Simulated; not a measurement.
# Angle-resolved view of bilayer ZrBr, part 3 of 4

How far below the vacuum do the levels of bilayer ZrBr lie, and where along the normal do they sit?

DFT, r2SCAN, plane-wave PAW, default files, scalar-relativistic (the session's first sound run).

So far, work function, upper face (eV): step 3 (relaxation) 3.52.

### 4. Bands by layer (continued)

A(k,E), top over k along the path and E. Zero: Fermi level.

Ten even steps from '_' (0.02 eV⁻¹) to '@' (3.42 eV⁻¹), each cell a mean:
```
__..::====::::::::::--++==::..__..::______________::::..::::
::::..____::==++++--..____..::::::__________________..::==++
__________....____::__________________________________::..__
________....________::..____________________________::______
__..::::..____________::::..________........____..::________
==--..____________________::==++++++========++==::__________
__::::::::::........::::::::..________..........::::::::....
....::::................::::......::::::....::::::::........
....__..::::::::::::::............________________....::::::
______________....________________________________________..
____________________________________________________________
____________::==--..____________________________________::++
______..--++##%%%%**++::____________________________--++%%%%
--==++++::::--__..==..--++==----..________________==----::__
--::..____--______..::____..::--==--__________..==....--____
________::..________::..__________--::........==::__--______
++==::..--__________..--..--==++++++@@##++**@@**::--::______
....==##==__________..****--..........==::++::::++##::______
____::==--==::....--==--==____________..%%--..::++::====::..
__..==____..::==--::____..--________--++::==++--______..--==
++==______________________::++++++++--______________________
..____________________________....__________________________
```
Columns: k along the path (Å⁻¹) from 0 to 3.85 (not evenly spaced); rows upwards: E (eV) from -7.7 to 0.562.

A(k,E), middle over k along the path and E. Zero: Fermi level.

Values in eV⁻¹, 12 rows by 16 columns, each cell a mean:
```
0.06 0.08 0.09 0.10 0.13 0.09 0.08 0.06 0.05 0.07 0.03 0.02 0.02 0.06 0.07 0.13
0.01 0.01 0.03 0.03 0.03 0.04 0.01 0.01 0.01 0.01 0.01 0.01 0.01 0.01 0.04 0.02
0.07 0.05 0.03 0.01 0.01 0.02 0.05 0.06 0.08 0.07 0.05 0.04 0.04 0.04 0.02 0.01
0.07 0.07 0.09 0.15 0.16 0.11 0.07 0.07 0.07 0.05 0.02 0.03 0.05 0.06 0.12 0.16
0.09 0.11 0.17 0.20 0.18 0.19 0.13 0.09 0.09 0.05 0.01 0.01 0.04 0.13 0.20 0.18
0.02 0.02 0.03 0.08 0.12 0.04 0.02 0.02 0.02 0.01 0.01 0.01 0.01 0.02 0.04 0.12
0.04 0.07 0.36 1.01 1.26 0.54 0.12 0.04 0.04 0.02 0.02 0.02 0.02 0.05 0.49 1.28
0.75 0.78 0.57 0.57 0.33 0.62 0.74 0.77 0.73 0.18 0.04 0.04 0.09 0.70 0.76 0.30
0.59 0.47 0.60 0.06 0.04 0.52 0.41 0.57 0.63 1.13 0.97 0.96 1.20 0.61 0.44 0.04
0.70 0.77 0.71 0.41 0.39 0.49 0.90 0.69 0.71 0.79 0.94 1.01 0.81 0.94 0.47 0.39
0.16 0.80 0.60 0.31 0.25 0.52 0.79 0.35 0.10 0.26 1.04 1.03 0.88 0.65 0.51 0.25
0.79 0.13 0.06 0.38 0.44 0.15 0.05 0.61 0.85 0.69 0.12 0.09 0.08 0.04 0.17 0.45
```
Columns: k along the path (Å⁻¹) from 0 to 3.85 (not evenly spaced); rows upwards: E (eV) from -7.7 to 0.562.

Peaks of A(k,E) at the labelled points: for each region the eleven nearest the zero at most, each over 6 % of that point's highest, and the highest may be left out; weight and spread sum the levels within three half widths or 0.3 eV, so near peaks share levels. Peaks of the spectral function, the first 40 of 95 rows:

```tsv
point	weight on	E (eV)	A (1/eV)	weight near the peak	rms spread of levels (eV)
S	total	-7.28	13.2	4	0.052
S	total	-5.9	5.816	3	0.082
S	total	-5.74	9.549	4	0.119
S	total	-5.6	6.072	3	0.077
S	total	-4.72	10.97	4	0.071
S	total	-2.44	7.003	2	0.032
S	total	-1.5	13.61	4	0.042
S	total	0.12	8.072	2	0.006
S	top	-7.28	3.923	0.997	0.007
S	top	-5.74	3.928	0.998	0.023
S	top	-4.72	3.417	0.998	0.042
S	top	-2.44	1.636	0.468	0.032
S	top	-1.5	3.105	0.915	0.043
S	top	0.12	1.891	0.469	0.006
S	middle	-7.3	1.85	0.682	0.057
S	middle	-5.92	1.863	0.45	0.03
S	middle	-5.58	1.886	0.454	0.027
S	middle	-4.84	1.494	0.627	0.089
S	middle	-4.68	1.331	0.627	0.089
S	middle	-2.44	0.236	0.066	0.032
S	middle	-1.48	0.32	0.103	0.048
S	middle	0.12	0.135	0.032	0.006
Γ	total	-7.24	4.224	1	0
Γ	total	-6.8	4.971	2	0.083
Γ	total	-6.64	4.976	2	0.083
Γ	total	-6.16	4.198	1	0
Γ	total	-3.96	22.09	8	0.058
Γ	total	-2.92	4.51	1	0
Γ	total	-2.62	4.532	1	0
Γ	total	-2.12	4.644	2	0.112
Γ	total	-1.9	4.563	2	0.112
Γ	total	0.1	16.27	4	0.006
Γ	top	-6.8	1.971	0.841	0.083
Γ	top	-6.64	2.067	0.841	0.083
Γ	top	-6.16	0.452	0.092	0
Γ	top	-3.96	6.222	1.997	0.05
Γ	top	-2.92	0.885	0.186	0
Γ	top	-2.62	1.312	0.299	0
Γ	top	-2.12	1.251	0.454	0.109
Γ	top	-1.92	0.847	0.454	0.109
```

The DOS has structure finer than the step of the table below, so its rows give means over 1 eV, whole bins alone (the curve runs from -30.0 to 0.325 eV). Peaks (eV: height): total -28.7: 45.2, -17.6: 15.3, -5.7: 13.4, -1.4: 10.6; Br 4p -6.9: 7.21, -5.7: 10.9, -4.8: 6.82; Zr 4d -5.7: 1.67, -2.3: 5.52, -1.9: 5.82, -1.4: 8.11; Zr 5s -18.0: 0.653, -6.0: 0.668, -2.4: 2.07, -1.4: 0.857; Zr 5p* -17.6: 0.106, -5.7: 0.163, -2.4: 0.329, -1.4: 0.727.

* holds the states left over by the projection beside any projected weight of its own. Table of DOS by E, zero at the Fermi level; means over each step; values in states/eV/cell:

```tsv
E (eV)	total	Br 4p	Zr 4d	Zr 5s	Zr 5p*	Br 4s	Zr 4p
-29	21.8	0.0923	0.113	0.0855	0	0.0343	21.5
-28	2.21	0.00572	0.00738	0.00461	0	0.00110	2.19
-27	0	0	0	0	0	0	0
-26	0	0	0	0	0	0	0
-25	0	0	0	0	0	0	0
-24	0	0	0	0	0	0	0
-23	0	0	0	0	0	0	0
-22	0	0	0	0	0	0	0
-21	0	0	0	0	0	0	0
-20	0	0	0	0	0	0	0
-19	0.00276	0	3.7e-5	4.2e-4	2.4e-5	0.00227	0
-18	6.26	0.0366	0.316	0.393	0.0507	5.46	0
-17	1.74	0.00524	0.120	0.0254	0.0114	1.58	0
-16	0	0	0	0	0	0	0
-15	0	0	0	0	0	0	0
-14	0	0	0	0	0	0	0
-13	0	0	0	0	0	0	0
-12	0	0	0	0	0	0	0
-11	0	0	0	0	0	0	0
-10	0	0	0	0	0	0	0
-9	0	0	0	0	0	0	0
-8	0.0258	0.0218	0.00234	0.00138	2.7e-4	2.3e-5	0
-7	5.77	4.80	0.550	0.331	0.0612	0.0340	0
-6	9.40	7.62	1.01	0.482	0.111	0.176	0
-5	6.33	5.38	0.759	0.0954	0.0621	0.0351	0
-4	2.47	2.12	0.320	0.0116	0.0184	0.00288	0
-3	0.776	0.194	0.248	0.279	0.0398	0.0147	0
-2	6.94	0.616	5.06	0.960	0.285	0.0198	0
-1	3.93	0.276	3.13	0.271	0.224	0.0246	0
```

Simulated valence spectra by photon energy, shown to 13 eV, since a deeper line would dwarf them at some energies; the 100 % can be that line's tail at the edge; this run's widths, added to any smearing of the DOS itself: Gaussian 0.35 eV, Lorentzian 0.2 eV plus 0.05 an eV of depth. The intensity by binding energy, zero at the Fermi level; values in % of the maximum within 13 eV:

```tsv
binding energy (eV)	21.2 eV	60 eV	1486.7 eV	5950 eV
-1.0	1.38	0.939	1.30	1.19
-0.5	2.22	1.30	1.85	1.52
0.0	7.32	3.07	4.82	2.89
0.5	14.4	5.70	9.13	5.08
1.0	36.4	14.2	22.8	12.8
1.5	72.8	28.0	45.6	25.9
2.0	63.7	25.5	40.8	24.4
2.5	40.9	21.3	30.4	24.4
3.0	11.8	8.31	10.4	9.71
3.5	11.5	10.0	11.0	10.5
4.0	32.2	30.4	31.4	30.2
4.5	60.1	57.2	59.4	57.6
5.0	66.6	63.5	67.4	66.8
5.5	86.6	84.3	88.5	89.2
6.0	91.9	92.5	92.0	92.3
6.5	67.7	68.0	68.6	69.2
7.0	52.7	51.2	55.4	56.9
7.5	21.4	20.6	23.2	24.3
8.0	7.66	7.69	8.62	9.19
8.5	4.06	4.31	4.85	5.35
9.0	2.61	2.96	3.39	3.91
9.5	1.85	2.28	2.67	3.23
10.0	1.39	1.90	2.28	2.89
10.5	1.09	1.68	2.05	2.73
11.0	0.884	1.57	1.94	2.70
11.5	-	1.52	1.90	2.77
12.0	-	1.55	1.92	2.94
12.5	-	1.63	2.01	3.20
```

Maxima picked by a test of local sharpness, so broad peaks and shoulders can be missing; peaks within 0.45 eV of a curve's cut are left out. Valence peaks, by row:

```tsv
photon energy (eV)	binding energy (eV)	height (% of the maximum within 13 eV)	main shell	its share (%)
21.2	5.8	100	Br 4p	86.94
21.2	4.85	67.27	Br 4p	85.79
21.2	1.5	73.09	Zr 4d	90.79
60	28.8	82.46	Zr 4p	98.66
60	17.65	71.21	Br 4s	97.26
60	5.8	100	Br 4p	92.32
60	4.85	64.14	Br 4p	94.04
60	2.2	25.97	Zr 4d	57.51
60	1.5	28.17	Zr 4d	69.33
1487	28.8	244.7	Zr 4p	99.49
1487	17.65	64.71	Br 4s	93.94
1487	5.75	100	Br 4p	88.81
1487	1.5	45.78	Zr 4d	78.25
5950	28.8	332.8	Zr 4p	99.5
5950	17.65	138.9	Br 4s	96.92
5950	5.75	100	Br 4p	88.38
5950	2.3	27.43	Br 4p	36.38
5950	1.5	26.02	Zr 4d	46.84
```

The planar mean, electrostatic potential oscillates, so the rows of the table below give means over windows of 2.19 Å about each position, cut where the curve ends. Its maxima inside the range that stand out by 2 % of the span (Å: eV): 8.5: -4.22, 10.7: -1.13, 12.9: -4.22, 15.5: 3.01, 17.9: -4.22, 20.1: -1.13, 22.3: -4.22. Its minima: 7.7: -13.0, 9.4: -15.5, 11.9: -15.6, 13.7: -13.0, 17.1: -13.0, 18.9: -15.6, 21.3: -15.5, 23.1: -13.0.

From the Fermi level. The planar mean, electrostatic potential by z; means over each step:

```tsv
z (Å)	planar mean, electrostatic potential (eV)
1.09	3.52
3.29	3.51
5.48	3.28
7.67	-6.97
9.86	-8.51
12.05	-9.35
14.24	-5.16
16.43	-4.63
18.62	-9.58
20.81	-8.32
23.00	-7.38
25.19	3.18
27.38	3.51
29.57	3.52
```

The intensity has structure finer than the step of the table below, so its rows give means over 2 eV, whole bins alone (the curve runs from -30.0 to 1.43 eV). Peaks (eV: height): Br K-beta valence -5.7: 100.0; Br K-beta valence, E along x -5.3: 94.3; Br K-beta valence, E along y -5.3: 94.3; Br K-beta valence, E along z -5.9: 116; Br L3-N1 -17.7: 100.0.

Shapes are the site's partial DOS without matrix elements, which overweights lines from ligand s bands. Table of intensity by emission energy less the core level's binding energy, zero at the Fermi level; means over each step; values in % of the unpolarised maximum:

```tsv
emission energy less the core level's binding energy (eV)	Br K-beta valence	Br K-beta valence, E along x	Br K-beta valence, E along y	Br K-beta valence, E along z	Br L3-N1	Zr L-beta2
-28	0.909	0.856	0.855	1.01	1.28	0.958
-26	0.813	0.791	0.791	0.856	1.61	0.544
-24	0.880	0.872	0.872	0.897	2.70	0.513
-22	1.07	1.07	1.07	1.08	5.77	0.703
-20	1.42	1.43	1.43	1.39	19.9	1.47
-18	1.98	2.01	2.01	1.91	79.6	3.93
-16	2.66	2.67	2.67	2.64	33.9	2.50
-14	3.97	3.96	3.96	3.99	7.88	1.51
-12	6.91	6.89	6.89	6.94	3.35	1.83
-10	15.2	15.2	15.2	15.0	1.96	3.22
-8	46.1	46.0	46.0	46.4	1.95	9.63
-6	93.4	87.9	87.9	104	4.06	24.9
-4	64.3	69.6	69.7	53.5	1.72	31.8
-2	25.8	26.6	26.6	24.2	1.40	83.5
0	10.9	11.0	11.0	10.7	0.685	37.9
```

Sums over each group's atoms; left-over states aren't shared out by site. Site centres, by row:

```tsv
group	element	shell	occupied states	centre of occupied part (eV)	centre up to the window's top (eV)
layer 1	Br	4s	1.845	-17.22	-17.19
layer 1	Br	4p	5.295	-5.642	-5.629
layer 2	Zr	5s	0.7357	-6.43	-6.399
layer 2	Zr	4p	5.913	-28.79	-28.79
layer 2	Zr	4d	2.994	-3.38	-2.936
layer 3	Zr	5s	0.7364	-6.439	-6.408
layer 3	Zr	4p	5.913	-28.79	-28.79
layer 3	Zr	4d	2.998	-3.386	-2.94
middle	Br	4s	3.689	-17.23	-17.2
middle	Br	4p	10.59	-5.681	-5.667
other layers	Zr	5s	1.472	-6.435	-6.404
other layers	Zr	4p	11.83	-28.79	-28.79
other layers	Zr	4d	5.992	-3.383	-2.938
other layers	Br	4s	1.845	-17.22	-17.19
other layers	Br	4p	5.295	-5.642	-5.629
```

The spectra weight each projected shell by its atomic cross section (Dirac–Hartree–Slater) and angular factor, for unpolarised light with the analyser at 54.7° from the beam. Broadening, on top of any smearing of the DOS itself: a Gaussian of 0.35 eV and a Lorentzian of 0.2 eV plus 0.05 times the binding energy (full widths), Fermi edge at 77 K. Each atom is damped by exp[−depth/(λ cos θ)], θ = 75° from the normal, λ from the universal curve. Curves are cut 10 eV under the photon energy, above any shell that the free atom's threshold puts out of reach, or at the lower edge of the window: 11.2 eV at 21.2 eV, 30 eV at 60 eV, 30 eV at 1486.7 eV and 30 eV at 5950 eV. A star in tables and legends marks shells that hold the states left over by the projection (0.8 % of the filled ones), a stand-in for orbitals that the files don't project on. Dipole terms alone, which is rough above 3 keV; no background, satellites or final-state effects.

How the area divides among the shells (%):

```tsv
shell	21.2 eV	60 eV	1486.7 eV	5950 eV
Br 4s	0.0	22.8	12.4	21.1
Br 4p	62.4	40.5	25.0	19.3
Zr 5s	0.0	0.6	0.8	1.6
Zr 4p	0.0	28.9	53.6	55.8
Zr 4d	37.4	7.1	8.1	2.1
```

Regions along c: top from 20.2 to 27.3 Å, middle from 13.9 to 16.9 Å. The middle region lies between layers and holds no atom.

States with weight above 0.08 nearest the zero at S of the zone, within the window kept, -7.4 to 0.6 eV (levels that the program groups as degenerate share a row):

```tsv
E (eV)	weight, total	weight, top	weight, middle
-4.71	1.00	0.45	0.04
-4.66	1.00	0.14	0.22
-2.47	1.00	0.22	0.04
-2.40	1.00	0.25	0.03
-1.50	1.00	0.21	0.01
-1.50	1.00	0.28	0.04
-1.50	1.00	0.19	0.01
-1.40	1.00	0.23	0.04
0.11	1.00	0.24	0.02
0.12	1.00	0.23	0.02
```

States with weight above 0.08 nearest the zero at Γ of the zone, within the window kept, -7.4 to 0.6 eV (levels that the program groups as degenerate share a row):

```tsv
E (eV)	weight, total	weight, top	weight, middle
-3.93	1.00	0.24	0.15
-3.92	1.00	0.24	0.16
-2.92	1.00	0.19	0.09
-2.62	1.00	0.30	0.06
-2.13	1.00	0.28	0.04
-1.91	1.00	0.17	0.10
0.09	1.00	0.24	0.01
0.10	1.00	0.24	0.02
0.10	1.00	0.24	0.01
0.11	1.00	0.24	0.01
```

States with weight above 0.08 nearest the zero at N of the zone, within the window kept, -7.4 to 0.6 eV (levels that the program groups as degenerate share a row):

```tsv
E (eV)	weight, total	weight, top	weight, middle
-4.71	1.00	0.45	0.04
-4.65	1.00	0.13	0.22
-2.47	1.00	0.22	0.04
-2.41	1.00	0.25	0.03
-1.50	1.00	0.27	0.04
-1.50	1.00	0.21	0.01
-1.49	1.00	0.20	0.01
-1.41	1.00	0.23	0.04
0.11	1.00	0.24	0.02
0.12	1.00	0.23	0.02
```

States with weight above 0.08 nearest the zero at P of the zone, within the window kept, -7.4 to 0.6 eV (levels that the program groups as degenerate share a row):

```tsv
E (eV)	weight, total	weight, top	weight, middle
-4.71	1.00	0.45	0.04
-4.65	1.00	0.13	0.22
-2.47	1.00	0.22	0.04
-2.41	1.00	0.25	0.03
-1.50	1.00	0.27	0.04
-1.50	1.00	0.21	0.01
-1.49	1.00	0.20	0.01
-1.41	1.00	0.23	0.04
0.11	1.00	0.24	0.02
0.12	1.00	0.23	0.02
```

The largest force component on a free atom is 0.035 eV/Å, a little over the usual target of 0.03 eV/Å. At the Fermi level the DOS is 1.45 states/eV a cell, and on the broadened curves Zr 4d holds 94 % of the total there.

Run time: 47 s on 4 threads of Arm Neoverse V1, shared host (SCF, states at listed k-points, fields at the nuclei and DOS, r2SCAN, ZrBr, 8 atoms, k-mesh 12×12×1, cutoff 500 eV).

(Continued in part 4 of 4.)

[Logs are printed without paths, hosts, clocks, repeated set-up lines and the standing remarks that a program may print on its own settings, such as how far it seeks lower states.]

[Hosts, paths, dates, database ids (printed as entryN), source tags and the programs' standing remarks are cut or masked in the printed files.]

[Maps of the electrostatic potential energy from the program leave out the sawtooth potential of an applied field or a dipole correction, so their vacuum need not be flat; work functions include it.]
